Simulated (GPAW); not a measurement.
## CdS (Hawleyite): converging an optical spectrum

Numerical settings are varied one series at a time, to find where the response of CdS (Hawleyite) stops changing and what that costs.

Calculated with GPAW 26.7.0; DFT, PBE, plane-wave PAW (GPAW data sets), scalar-relativistic, RPA, optical limit.

### 1. The starting structure

Symmetry: F-43m, No. 216, cubic system. Conventional cell: a = 5.833 Å, b = 5.833 Å, c = 5.833 Å, α = 90.00°, β = 90.00°, γ = 90.00°. Nearest to Cd lie 4 S at 2.53 Å. S has 4 Cd at 2.53 Å nearest. Farther neighbours and most contacts between anions are not listed.

### 2. Ground state

First the ground state: is it a metal or has it a gap?

File gs.py:

```python
from ase import Atoms
from ase.dft.bandgap import bandgap
from gpaw import GPAW, PW, FermiDirac

atoms = Atoms(['Cd', 'S'],
              cell=[[0.000000000000, 2.916500000000, 2.916500000000],
                    [2.916500000000, 0.000000000000, 2.916500000000],
                    [2.916500000000, 2.916500000000, 0.000000000000]],
              scaled_positions=[[0.000000000000, 0.000000000000, 0.000000000000],
                                [0.750000000000, 0.750000000000, 0.750000000000]],
              pbc=[True, True, True])
atoms.calc = GPAW(mode=PW(500), xc='PBE', kpts={'size': (7, 7, 7), 'gamma': True},
                  occupations=FermiDirac(0.05), maxiter=150, txt='gs.txt')
print('energy (eV)', atoms.get_potential_energy())
print('Fermi level (eV)', atoms.calc.get_fermi_level())
print('valence electrons', atoms.calc.get_number_of_electrons())
print('gap (eV)', bandgap(atoms.calc, output=None)[0])
print('direct gap (eV)', bandgap(atoms.calc, direct=True, output=None)[0])
atoms.calc.write('gs.gpw')
```

Launch:

```console
> OMP_NUM_THREADS=1 python gs.py
```

Numbers of over 12 decimals in the logs are rounded to 6 here.

The log of the run:

```text
__  _  _
 | _ |_)|_||  |
 |__||  | ||/\| - 26.7.0

Versions:
  Python: 3.12.14
  ASE:    3.29.0
  Numpy:  2.5.5
  Scipy:  1.18.1
  Libxc:  7.0.0

Input parameters:
  mode=PW(ecut=500.0),
  kpts=MonkhorstPack(size=(7, 7, 7), gamma=True),
  maxiter=150,
  occupations=Occupations(name='fermi-dirac', width=0.05, fixmagmom=False),
  xc=XC(name='PBE')

Diagonalizing LCAO Hamiltonian
Converting LCAO to pw mode

[...]
|          1 |        -4.089 |     2.000 |
|          2 |        -4.089 |     2.000 |
[...]
|         11 |        10.092 |     0.000 |
|         12 |        10.092 |     0.000 |

Gap: 1.127 eV
Transition (v -> c):
  (s=0, k=0, n=8, [0.00, 0.00, 0.00]) -> (s=0, k=0, n=9, [0.00, 0.00, 0.00])
No difference between direct/indirect transitions

--- standard output ---
energy (eV) -6.317630
Fermi level (eV) 4.198493
valence electrons 18.0
gap (eV) 1.127277
direct gap (eV) 1.127277
[key lines of the parts left out:]
Converged in 8 steps
Free energy:      -6.317630
dipole moment: (-16.474158, -16.474158, -16.474158)  # |e|*Ang
```

Wall time 8.7 s (1 thread of Arm Neoverse V1, shared host); peak memory 0.14 GiB.

There is a gap, 1.13 eV on this mesh (points off the mesh can give less), so no carriers' term is needed.

### 3. Bands for the response

The response needs many more empty bands than the density does.

File nscf.py:

```python
from ase.dft.bandgap import bandgap
from gpaw import GPAW, FermiDirac

calc = GPAW('gs.gpw').fixed_density(kpts={'size': (10, 10, 10), 'gamma': True}, nbands=55, convergence={'bands': 49},
                                    occupations=FermiDirac(0.001), txt='nscf.txt')
print('gap (eV)', bandgap(calc, output=None)[0])
print('direct gap (eV)', bandgap(calc, direct=True, output=None)[0])
print('top band over the Fermi level (eV)', min(calc.get_eigenvalues(kpt=k)[48] for k in range(len(calc.get_ibz_k_points()))) - calc.get_fermi_level())
calc.write('full.gpw', mode='all')
```

Launch:

```console
> OMP_NUM_THREADS=1 python nscf.py
```

The log of the run:

```text
Diagonalizing LCAO Hamiltonian
Converting LCAO to pw mode
convergence criteria:
- Maximum integral of absolute [eigenst]ate change: 4e-08 eV^2 / valence electron
maximum number of iterations: 150

SCF iterations
|iter     |      energy | eigst |  dens |
|iter:   1||             | +3.89 |       |
|iter:   2||             | +2.60 |       |
|iter:   3||             | +1.54 |       |
[...]
|iter:  13||             | -6.67 |       |
|iter:  14||             | -7.12 |       |
|iter:  15||             | -7.54c|       |
SCF steps: 15
  __  _  _
 | _ |_)|_||  |
 |__||  | ||/\| - 26.7.0

Versions:
  Python: 3.12.14
  ASE:    3.29.0
  Numpy:  2.5.5
  Scipy:  1.18.1
  Libxc:  7.0.0

Input parameters:
  mode=PW(ecut=500.0),
  convergence={'bands': 49},
  gpts=array([24, 24, 24]),
  kpts=MonkhorstPack(size=(10, 10, 10), gamma=True),
  maxiter=150,
  nbands=55,
  occupations=Occupations(name='fermi-dirac', width=0.001, fixmagmom=False),
  parallel={},
  xc=XC(name='PBE')

--- standard output ---
gap (eV) 1.127277
direct gap (eV) 1.127277
top band over the Fermi level (eV) 41.702949
```

Elapsed: 1.8 min, on 1 thread; peak memory 0.21 GiB.

### 4. Dielectric function, RPA

Transitions between filled and empty bands, summed over the zone, give the optical response, so mesh, band count and broadening shape it.

The induced potential is part of this response.

File df.py:

```python
from gpaw.response.df import DielectricFunction

df = DielectricFunction('full.gpw', frequencies={'type': 'nonlinear', 'domega0': 0.03, 'omega2': 8},
                        ecut=60,
                        eta=0.15,
                        nbands=49,
                        txt='df.txt')
for direction in ['x']:
    df.get_dielectric_function(xc='RPA', direction=direction, filename=f'df_{direction}.csv')
```

Launch:

```console
> OMP_NUM_THREADS=1 python df.py
```

The log of the run:

```text
Using integrator: PointIntegrator
NonLinearFrequencyDescriptor(from 0.000 to 59.487 eV, 487 points)
Nonperiodic BCs:  [False False False]
Using integrator: PointIntegrator
NonLinearFrequencyDescriptor(from 0.000 to 59.487 eV, 487 points)
Nonperiodic BCs:  [False False False]

Calculating chi0 body with:
    Ground state adapter containing:
    Number of spins: 1
    Number of kpoints: 1000
    Number of irreducible kpoints: 47
    Number of completely occupied states: 9
    Number of partially occupied states: 9

    Linear response parametrization:
    q_c: [0.0, 0.0, 0.0]
[...]
Calculating chi0 optical extensions with:
    Ground state adapter containing:
    Number of spins: 1
    Number of kpoints: 1000
    Number of irreducible kpoints: 47
    Number of completely occupied states: 9
    Number of partially occupied states: 9

    Linear response parametrization:
    Number of frequency points: 487
    Planewave cutoff: 60.0
    Number of bands: 49
    Number of planewaves: 59
    Broadening (eta): 0.15
Integrating chi0 head and wings.

Symmetries of q_c:
    Direct symmetries (Uq -> q): 24
    Indirect symmetries (TUq -> q): 24
In total 48 allowed symmetries.

47 groups of equivalent kpoints. 95.3% reduction.

Integral kind: spectral function wings
```

Run time: 14 s. Hardware: 1 thread; peak memory 0.3 GiB.

The Im ε, E ∥ x has structure finer than the step of the table below, so its rows give means over 0.25 eV, whole bins alone (the curve runs from 0 to 15.0 eV). Peaks (eV: height): 1.840: 2.39, 3.850: 5.14, 4.245: 5.24, 6.021: 6.62, 7.670: 5.54.

Sum at mesh points, not converged in k; values under the direct gap are tails of Lorentzian lines. The Im ε, E ∥ x by photon energy; means over each step:

```
photon energy (eV)  Im ε, E ∥ x
              0.25       0.0437
              0.50        0.107
              0.75        0.254
              1.00        0.860
              1.25        0.979
              1.50        0.712
              1.75         1.80
              2.00         1.72
              2.25         1.56
              2.50         1.75
              2.75         2.17
              3.00         2.60
              3.25         2.87
              3.50         2.90
              3.75         4.34
              4.00         4.33
              4.25         4.93
              4.50         4.47
              4.75         3.60
              5.00         4.36
              5.25         4.80
              5.50         5.05
              5.75         6.18
              6.00         6.50
              6.25         5.91
              6.50         4.95
              6.75         4.31
              7.00         4.38
              7.25         4.71
              7.50         5.17
              7.75         5.27
              8.00         4.74
              8.25         4.58
              8.50         4.20
              8.75         3.39
              9.00         2.71
              9.25         2.46
              9.50         2.20
              9.75         1.84
             10.00         1.67
             10.25         1.61
             10.50         1.55
             10.75         1.48
             11.00         1.49
             11.25         1.36
             11.50         1.49
             11.75         1.48
             12.00         1.27
             12.25         1.16
             12.50         1.21
             12.75         1.16
             13.00         1.04
             13.25        0.907
             13.50        0.850
             13.75        0.902
             14.00        0.962
             14.25         1.02
             14.50        0.983
             14.75        0.848
```

### 5. K-mesh of the sum at mesh points

A plain sum over mesh points converges slowly, because sharp features of the joint density of states are sampled at few places.

df.py, as its differences from that of step 4:

```diff
@@ -5,3 +5,3 @@
                         eta=0.15,
-                        nbands=49,
+                        nbands=35,
                         txt='df.txt')
```

Each run of this series follows a band step on its own mesh, and only the first axis is run.

```
k-mesh of the sum at mesh points  electronic dielectric constant ε∞, mean over x, y and z (by symmetry where fewer were run)  against the last (%)  curve against the last (%)   time  memory (GiB)
                           4×4×4                                                                                       10.78                +81.54                        61.0   19 s          0.29
                           5×5×5                                                                                        8.13                +36.92                        40.1   23 s          0.29
                           7×7×7                                                                                       6.445                 +8.55                        19.4   41 s          0.29
                        10×10×10                                                                                       5.938                 +0.00                         0.0  2 min           0.3
```

The curve's departure is the area between Im ε of a run and of the last, over the area under the last, as far as both reach. Times are for 1 thread of Arm Neoverse V1, shared host, the bands' step included.

The Im ε has structure finer than the step of the table below, so its rows give means over 0.5 eV, whole bins alone (the curve runs from 0 to 15.0 eV). Peaks (eV: height): 4×4×4 1.14: 18.3, 3.18: 14.1, 3.76: 7.52, 5.61: 14.9, 7.79: 7.85; 7×7×7 2.28: 4.24, 3.34: 4.30, 4.20: 5.55, 4.65: 5.73, 5.71: 7.14, 7.04: 6.38, 7.91: 5.29; 10×10×10 1.84: 2.39, 3.85: 5.14, 4.24: 5.24, 6.02: 6.62, 7.67: 5.54.

The runs together. The Im ε by photon energy; means over each step:

```
photon energy (eV)  4×4×4  7×7×7  10×10×10
               0.5   1.03  0.231     0.115
               1.0   10.4   2.04     0.807
               1.5   3.95  0.940     0.893
               2.0  0.872   1.68      1.81
               2.5   1.10   2.23      1.75
               3.0   7.37   2.46      2.59
               3.5   6.27   3.62      3.14
               4.0   3.68   4.23      4.60
               4.5   2.94   4.60      4.41
               5.0   5.28   4.10      4.30
               5.5   10.4   5.60      5.20
               6.0   5.80   5.55      6.36
               6.5   3.36   4.71      5.03
               7.0   2.65   5.74      4.39
               7.5   5.93   4.15      5.14
               8.0   4.78   4.97      4.79
               8.5   2.66   4.43      4.15
               9.0   1.98   2.85      2.78
               9.5   2.61   1.69      2.18
              10.0   2.36   1.92      1.68
              10.5   2.20   1.45      1.54
              11.0   2.00   1.66      1.46
              11.5   1.72   1.35      1.47
              12.0   1.05   1.34      1.28
              12.5  0.821   1.23      1.19
              13.0   1.04  0.919      1.04
              13.5  0.790  0.872     0.868
              14.0   1.13   1.10     0.966
              14.5  0.749  0.997     0.970
```

The last two runs still differ by 8.5 %, so the k-mesh of the sum at mesh points isn't converged to 1 % within this series. The curve still moves by 19 % between the last two runs.

### 6. Number of bands

Each empty band adds transitions at higher energy and a little to the static response.

df.py, as its differences from that of step 5:

```diff
@@ -5,3 +5,3 @@
                         eta=0.15,
-                        nbands=35,
+                        nbands=12,
                         txt='df.txt')
```

The other runs of the series differ from it in this setting alone.

```
number of bands  electronic dielectric constant ε∞, mean over x, y and z (by symmetry where fewer were run)  against the last (%)     time  memory (GiB)
       12 bands                                                                                       5.525                 -6.94  1.9 min          0.27
       15 bands                                                                                       5.811                 -2.13  1.9 min          0.27
       21 bands                                                                                       5.866                 -1.21  1.9 min          0.28
       33 bands                                                                                       5.916                 -0.36    2 min           0.3
       49 bands                                                                                       5.938                 +0.00    2 min           0.3
```

Times are for 1 thread of Arm Neoverse V1, shared host, the bands' step included.

The runs together. The Im ε by photon energy; read off at these points:

```
photon energy (eV)  12 bands  21 bands  49 bands
              0.00         0         0         0
              0.09    0.0146    0.0148    0.0148
              0.18    0.0299    0.0303    0.0304
              0.27    0.0469    0.0475    0.0476
              0.37    0.0664    0.0673    0.0675
              0.49    0.0997     0.101     0.101
              0.59     0.134     0.136     0.136
              0.68     0.185     0.187     0.187
              0.78     0.266     0.269     0.270
              0.88     0.415     0.420     0.421
              0.98     0.716     0.724     0.725
              1.08      1.20      1.21      1.22
              1.14      1.32      1.34      1.34
              1.18      1.24      1.26      1.26
              1.28     0.831     0.840     0.841
              1.42     0.610     0.618     0.619
              1.52     0.678     0.687     0.689
              1.63     0.971     0.985     0.988
              1.73      1.67      1.69      1.70
              1.84      2.35      2.38      2.39
              1.95      1.81      1.84      1.84
              2.06      1.46      1.48      1.48
              2.17      1.58      1.60      1.60
              2.28      1.49      1.51      1.51
              2.39      1.64      1.66      1.67
              2.55      1.71      1.73      1.74
              2.66      1.78      1.81      1.82
              2.78      2.34      2.37      2.38
              2.90      2.33      2.36      2.38
              3.02      2.63      2.66      2.67
              3.14      2.74      2.77      2.78
              3.26      2.81      2.83      2.85
              3.38      3.01      3.04      3.06
              3.51      2.69      2.72      2.74
              3.68      3.59      3.63      3.67
              3.81      4.87      4.92      4.97
              3.85      5.06      5.10      5.14
              3.94      4.60      4.63      4.65
              4.07      3.88      3.91      3.94
              4.20      4.91      4.96      5.00
```

From 33 bands on, the result stays within 1 % of the last run, at 97 % of its time.

### 7. Local-field cutoff

This series holds local fields. The dielectric matrix grows with this cutoff, and its cost grows faster.

File df.py:

```python
from gpaw.response.df import DielectricFunction

df = DielectricFunction('full.gpw', frequencies={'type': 'nonlinear', 'domega0': 0.03, 'omega2': 8},
                        ecut=10,
                        eta=0.15,
                        nbands=49,
                        txt='df.txt')
for direction in ['x']:
    df.get_dielectric_function(xc='RPA', direction=direction, filename=f'df_{direction}.csv')
```

The other runs of the series differ from it in this setting alone.

```
local-field cutoff  electronic dielectric constant ε∞, mean over x, y and z (by symmetry where fewer were run)  against the last (%)  curve against the last (%)     time  memory (GiB)
             10 eV                                                                                       6.566                +11.23                        18.9    2 min          0.23
             20 eV                                                                                       6.003                 +1.69                         3.2    2 min          0.23
             40 eV                                                                                       5.985                 +1.39                         1.9    2 min          0.24
             60 eV                                                                                       5.938                 +0.58                         0.8    2 min           0.3
            100 eV                                                                                       5.918                 +0.26                         0.4  2.1 min          0.51
            150 eV                                                                                       5.903                 +0.00                         0.0  2.2 min          0.95
```

Times are for 1 thread of Arm Neoverse V1, shared host, the bands' step included.

The Im ε has structure finer than the step of the table below, so its rows give means over 0.5 eV, whole bins alone (the curve runs from 0 to 15.0 eV). Peaks (eV: height): 10 eV 3.85: 5.48, 4.24: 5.66, 5.97: 8.84, 7.55: 7.85; 60 eV 1.84: 2.39, 3.85: 5.14, 4.24: 5.24, 6.02: 6.62, 7.67: 5.54; 150 eV 1.84: 2.36, 3.85: 5.04, 4.24: 5.16, 6.02: 6.63, 7.67: 5.56.

The runs together. Im ε against photon energy; means over each step:

```
photon energy (eV)  10 eV  60 eV  150 eV
               0.5  0.118  0.115   0.114
               1.0  0.805  0.807   0.800
               1.5  0.903  0.893   0.883
               2.0   1.82   1.81    1.79
               2.5   1.80   1.75    1.72
               3.0   2.69   2.59    2.54
               3.5   3.38   3.14    3.08
               4.0   4.94   4.60    4.51
               4.5   4.68   4.41    4.36
               5.0   5.00   4.30    4.25
               5.5   6.53   5.20    5.17
               6.0   8.44   6.36    6.36
               6.5   6.89   5.03    5.04
               7.0   6.86   4.39    4.40
               7.5   7.44   5.14    5.15
               8.0   5.72   4.79    4.82
               8.5   3.99   4.15    4.18
               9.0   2.67   2.78    2.80
               9.5   2.13   2.18    2.19
              10.0   1.78   1.68    1.68
              10.5   1.70   1.54    1.54
              11.0   1.65   1.46    1.45
              11.5   1.66   1.47    1.46
              12.0   1.23   1.28    1.27
              12.5   1.15   1.19    1.19
              13.0  0.918   1.04    1.03
              13.5  0.856  0.868   0.859
              14.0  0.959  0.966   0.951
              14.5  0.928  0.970   0.960
```

From 60 eV on, the result stays within 1 % of the last run, at 93 % of its time. The whole curve is within 5 % from 20 eV on. The first run holds no local fields at all, since the cutoff lies under the shortest reciprocal vector.

### 8. Summary of results

| Item | Value |
| --- | --- |
| k-mesh of the sum at mesh points | not converged (5.938, 2 min) |
| number of bands | 33 bands (5.916, 2 min) |
| local-field cutoff | 60 eV (5.938, 2 min) |

In words: Settings that hold the static response within 1 %: local-field cutoff: 60 eV; number of bands: 33 bands. Not converged here: k-mesh of the sum at mesh points. The static response is most sensitive to the k-mesh of the sum at mesh points, where the cheapest run is off by 81.5 %. For the whole curve within 5 %: local-field cutoff: 20 eV. Converging each setting alone doesn't prove that they hold together. Convergence concerns the numerics only. Excitons and phonon-assisted transitions are missing; PBE gaps are as a rule too small, which pulls the onset down and ε∞ up. In this version of GPAW the matrix elements of the optical limit are incomplete, which can lower ε − 1 by up to a tenth where first-row anions or d states rule, and shift it by more in d metals. In the base run the sum runs over mesh points 0.19 Å⁻¹ apart with no interpolation, so peaks are partly noise of the mesh; over so small a direct gap single mesh points weigh heavily, so ε∞, n and their changes from run to run can be far off.

[Machine, clock and banner lines and Python warnings are left out of the logs.]

[Logs are printed without paths, hosts, clocks, repeated set-up lines and the standing remarks that a program may print on its own settings, such as how far it seeks lower states.]

[Hosts, paths, dates, database ids (printed as entryN), source tags and the programs' standing remarks are cut or masked in the printed files.]
